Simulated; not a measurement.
**Si3NiP4 (I-42m): converging the G0W0 gap**

Aim: see how the G0W0 gap of Si3NiP4 (I-42m) on LDA moves with empty bands and screening cutoff, and what each rung costs.

Calculated with an electronic-structure code; G0W0 on LDA, plane waves, PAW.

Report form: the programs' logs are mostly left out.

In doubt: one-shot GW on d or f shells is unsure (steps 2, 3, 4, 5, 6), so the values of those runs are not to be relied on.

## 1. Set-up

Symmetry: I-42m, No. 121, tetragonal system. The conventional cell has a = 5.160 Å, b = 5.160 Å, c = 10.350 Å, α = 90.00°, β = 90.00°, γ = 90.00°. Nearest to Si lie 4 P at 2.24 Å. Nearest to Si lie 4 P at 2.28 Å. Ni has 4 P at 2.16 Å nearest. P has 1 Ni at 2.16 Å and 3 Si at 2.24 to 2.28 Å nearest. Farther neighbours are not listed.

The cell and positions come from the Crystallography Open Database and are kept as given unless a step says otherwise. The default PAW set here is soft_2. Its files were made with PBE.

## 2. 179 empty bands, screening to 69 eV

Now the one-shot GW correction: screening in the RPA, then the self-energy of the levels asked for.

input.yaml

```yaml
crystal:
  lattice:
    - [-2.5799, 2.5799, 5.175]
    - [2.5799, -2.5799, 5.175]
    - [2.5799, 2.5799, -5.175]
  atoms:
    - { symbol: Si, position: [0.5, 0.5, 0.0] }
    - { symbol: Si, position: [0.25, 0.75, 0.5] }
    - { symbol: Si, position: [0.75, 0.25, 0.5] }
    - { symbol: Ni, position: [0.0, 0.0, 0.0] }
    - { symbol: P, position: [0.6386, 0.1242, 0.0] }
    - { symbol: P, position: [0.8758, 0.8758, 0.5144] }
    - { symbol: P, position: [0.1242, 0.6386, 0.0] }
    - { symbol: P, position: [0.3614, 0.3614, 0.4856] }
kpoints:
  mp_grid: { grid: [4, 4, 4] }
hamiltonian:
  xc: lda
scf:
  occupations: { method: fixed }
gw:
  n_empty_bands: 179
  ecut_chi: 69
  qp_bands: [v2, c2]
  qp_kpoints: band_edges
  screening: { model: contour_deformation }
```

Launch:

```bash
$ dft run input.yaml --threads 3 --pin off --max-ram 92160MiB --backend cuda --events-out ev --progress --plain --runs-dir out --devices 1 --max-vram 13GiB
```

Run time: 19 s. Hardware: 1 × NVIDIA H100 80GB HBM3 (shared by 6 runs) with 3 threads of AMD EPYC 7R13 (Zen 3), shared host; peak memory 1.3 GiB; 33 s of CPU time.

Numbers from this step:

| Quantity | Value |
| --- | --- |
| bands summed | 204 |
| RPA ε∞ on this mesh (eigenvalues) | 18.94, 18.94, 20.60 |
| plane waves in the screening matrix | 187 |
| q-points in the mesh | 64 |
| G0W0 gap on the mesh | 0.4448 eV |
| k of the valence top | 0, 0, 0 |
| k of the conduction bottom | -0.5, -0.5, -0.5 |
| starting gap on the mesh | 0.2940 eV |
| Z at the valence top | 0.7228 |
| Z at the conduction bottom | 0.7597 |
| least direct G0W0 gap on the computed points | 0.7441 eV |

The gap on the mesh goes from 0.29 eV to 0.44 eV, a correction of +0.15 eV. Between the two edge states, bare exchange in place of the xc potential would open the gap by 6.26 eV, and correlation takes back 6.11 eV.

## 3. 507 empty bands, screening to 138 eV

Another rung: the empty bands reach about as high as the screening cutoff, so the two stay in balance.

input.yaml, as its differences from that of step 2:

```diff
@@ -21,4 +21,4 @@
 gw:
-  n_empty_bands: 179
-  ecut_chi: 69
+  n_empty_bands: 507
+  ecut_chi: 138
   qp_bands: [v2, c2]
```

Elapsed: 41 s, on 1 × NVIDIA H100 80GB HBM3 (shared by 6 runs) with 3 threads; peak memory 2 GiB.

This step gave:

```yaml
bands_summed: 532
rpa_eps_infinity_on_this_mesh_eigenvalues: 18.88, 18.88, 20.55
plane_waves_in_the_screening_matrix: 485
q_points_in_the_mesh: 64
g0w0_gap_on_the_mesh: 0.4682 eV
k_of_the_valence_top: 0, 0, 0
k_of_the_conduction_bottom: -0.5, -0.5, -0.5
starting_gap_on_the_mesh: 0.2940 eV
z_at_the_valence_top: 0.7182
z_at_the_conduction_bottom: 0.7576
least_direct_g0w0_gap_on_the_computed_points: 0.7920 eV
```

Against the run with 4×4×4 mesh, 179 empty bands, screening to 69 eV, the gap moves by +0.02 eV.

## 4. 1091 empty bands, screening to 230 eV

input.yaml, as its differences from that of step 3:

```diff
@@ -21,4 +21,4 @@
 gw:
-  n_empty_bands: 507
-  ecut_chi: 138
+  n_empty_bands: 1091
+  ecut_chi: 230.0
   qp_bands: [v2, c2]
```

The job ended after 3.1 min (1 × NVIDIA H100 80GB HBM3 (shared by 6 runs) with 3 threads; peak memory 4.6 GiB).

Numbers from this step:

- bands summed: 1116
- RPA ε∞ on this mesh (eigenvalues): 18.86, 18.86, 20.52
- plane waves in the screening matrix: 1065
- G0W0 gap on the mesh: 0.4952 eV
- k of the valence top: 0, 0, 0
- k of the conduction bottom: -0.5, -0.5, -0.5
- starting gap on the mesh: 0.2940 eV
- least direct G0W0 gap on the computed points: 0.8082 eV

Against the run with 4×4×4 mesh, 507 empty bands, screening to 138 eV, the gap moves by +0.03 eV.

## 5. Changing the frequency model: 4×4×4 mesh, 1091 empty bands, screening to 230 eV, plasmon pole

A plasmon pole stands in for the full frequency dependence of the screening; this run shows what that costs in accuracy.

input.yaml, as its differences from that of step 4:

```diff
@@ -25,2 +25,2 @@
   qp_kpoints: band_edges
-  screening: { model: contour_deformation }
+  screening: { model: godby_needs }
```

Elapsed: 2.4 min, on 1 × NVIDIA H100 80GB HBM3 (shared by 6 runs) with 3 threads; peak memory 9.1 GiB.

This step gave:

```
bands summed                                 : 1116
plasmon-pole fit frequency                   : 22.37 eV
RPA ε∞ on this mesh (eigenvalues)            : 18.86, 18.86, 20.52
plane waves in the screening matrix          : 1065
G0W0 gap on the mesh                         : 0.4006 eV
k of the valence top                         : 0, 0, 0
k of the conduction bottom                   : -0.5, -0.5, -0.5
starting gap on the mesh                     : 0.2940 eV
least direct G0W0 gap on the computed points : 0.7971 eV
```

Against the run with 4×4×4 mesh, 1091 empty bands, screening to 230 eV, the gap moves by −0.09 eV.

## 6. Changing the files and raising the bands: 4×4×4 mesh, 1617 empty bands, screening to 299 eV, hard PAW files

Other atomic data (hard PAW) test the pseudisation: the cutoff goes from 420 to 920 eV, with the same valence electrons. Bands and screening cutoff change too, so the step is no clean test of the files.

input.yaml, as its differences from that of step 5:

```diff
@@ -18,2 +18,3 @@
   xc: lda
+  pseudopotentials: { kind: paw, source: dft }
 scf:
@@ -21,6 +22,6 @@
 gw:
-  n_empty_bands: 1091
-  ecut_chi: 230.0
+  n_empty_bands: 1617
+  ecut_chi: 299.0
   qp_bands: [v2, c2]
   qp_kpoints: band_edges
-  screening: { model: godby_needs }
+  screening: { model: contour_deformation }
```

Run time: 5.8 min. Hardware: 1 × NVIDIA H100 80GB HBM3 (shared by 6 runs) with 3 threads; peak memory 10 GiB.

Numbers from this step:

```
bands summed                                 : 1642
RPA ε∞ on this mesh (eigenvalues)            : 18.84, 18.84, 20.50
plane waves in the screening matrix          : 1599
G0W0 gap on the mesh                         : 0.5613 eV
k of the valence top                         : 0, 0, 0
k of the conduction bottom                   : -0.5, -0.5, -0.5
starting gap on the mesh                     : 0.2940 eV
least direct G0W0 gap on the computed points : 0.8003 eV
```

Against the run with 4×4×4 mesh, 1091 empty bands, screening to 230 eV, the gap moves by +0.07 eV.

## 7. The runs together

Times are wall times on 1 × NVIDIA H100 80GB HBM3 (shared by 6 runs) with 3 threads of AMD EPYC 7R13 (Zen 3), shared host, good to a factor of about two.

```
 mesh        files            frequency  bands summed  cutoff (eV)  start (eV)  G0W0 (eV)     time  host memory (GiB)
4×4×4  default PAW  contour deformation           204           69       0.294      0.445     19 s                1.3
4×4×4  default PAW  contour deformation           532          138       0.294      0.468     41 s                2.0
4×4×4  default PAW  contour deformation          1116          230       0.294      0.495  3.1 min                4.6
4×4×4  default PAW         plasmon pole          1116          230       0.294      0.401  2.4 min                9.1
4×4×4     hard PAW  contour deformation          1642          299       0.294      0.561  5.8 min                 10
```

The parts of the quasiparticle energy at the two band edges (eV; QP = start + Σx + Σc − Vxc):

```
       run               edge  start      Σx     Σc     Vxc     Z    QP
 204 bands        valence top   8.62  -23.50   2.59  -21.23  0.72  8.94
 204 bands  conduction bottom   8.91   -9.17  -3.52  -13.16  0.76  9.38
 532 bands        valence top   8.62  -23.50   2.37  -21.23  0.72  8.72
 532 bands  conduction bottom   8.91   -9.17  -3.71  -13.16  0.76  9.19
1116 bands        valence top   8.62  -23.50   2.28  -21.23  0.72  8.63
1116 bands  conduction bottom   8.91   -9.17  -3.78  -13.16  0.76  9.12
```

## 8. Results

```json
{"204 bands, 69 eV": "0.445 eV", "532 bands, 138 eV": "0.468 eV", "1116 bands, 230 eV": "0.495 eV", "estimated limit in bands and cutoff": "0.52 eV", "mesh and start": "4×4×4, LDA"}
```

What this shows: A line in one over the bands through the two highest rungs gives 0.52 eV, +0.02 eV from the top rung; the pair below gives 0.48 eV, so the estimate is still climbing. The rungs stand 0.07 eV (204 bands), 0.05 eV (532 bands) and 0.02 eV (1116 bands) from it. From 204 to 1116 bands the gap moves by +0.05 eV while the time grows 9.8-fold. Σc changes by −0.31 eV at the valence top and −0.26 eV at the conduction bottom, so the levels themselves move more than the gap between them. The plasmon-pole model gives −0.09 eV against contour deformation, 47 % of the correction (the least direct gap moves by −0.01 eV). With hard PAW files and 1642 bands the gap is 0.56 eV; the line for the default PAW files gives 0.50 eV at that count, a difference of +0.06 eV that holds the line's own error too. The 4×4×4 mesh is coarse for this cell (its supercell is 25 Å along the shortest edge). The RPA ε∞ on it, from the LDA start, is 18.86 and 20.52; such meshes misread the long-range screening, most where the gap is narrow. The runs have no spin polarisation. For a closed low-spin shell that is the natural state; where a d or f shell is open it is a constraint, and the gap is then not the crystal's own. With d states at the gap, one-shot GW leans hard on its start.

[Paths, hosts, dates, memory and timing lines, banners, echoed tables and standing remarks are left out of the program output.]

[Logs are printed without paths, hosts, clocks, repeated set-up lines and the standing remarks that a program may print on its own settings, such as how far it seeks lower states.]

[Runs of the session that timed out or met a known fault of the program may be left out.]

[Cells called generated may have been cut or substituted from an entry of the Crystallography Open Database or the Materials Project.]

[Hosts, paths, dates, database ids (printed as entryN), source tags and the programs' standing remarks are cut or masked in the printed files.]
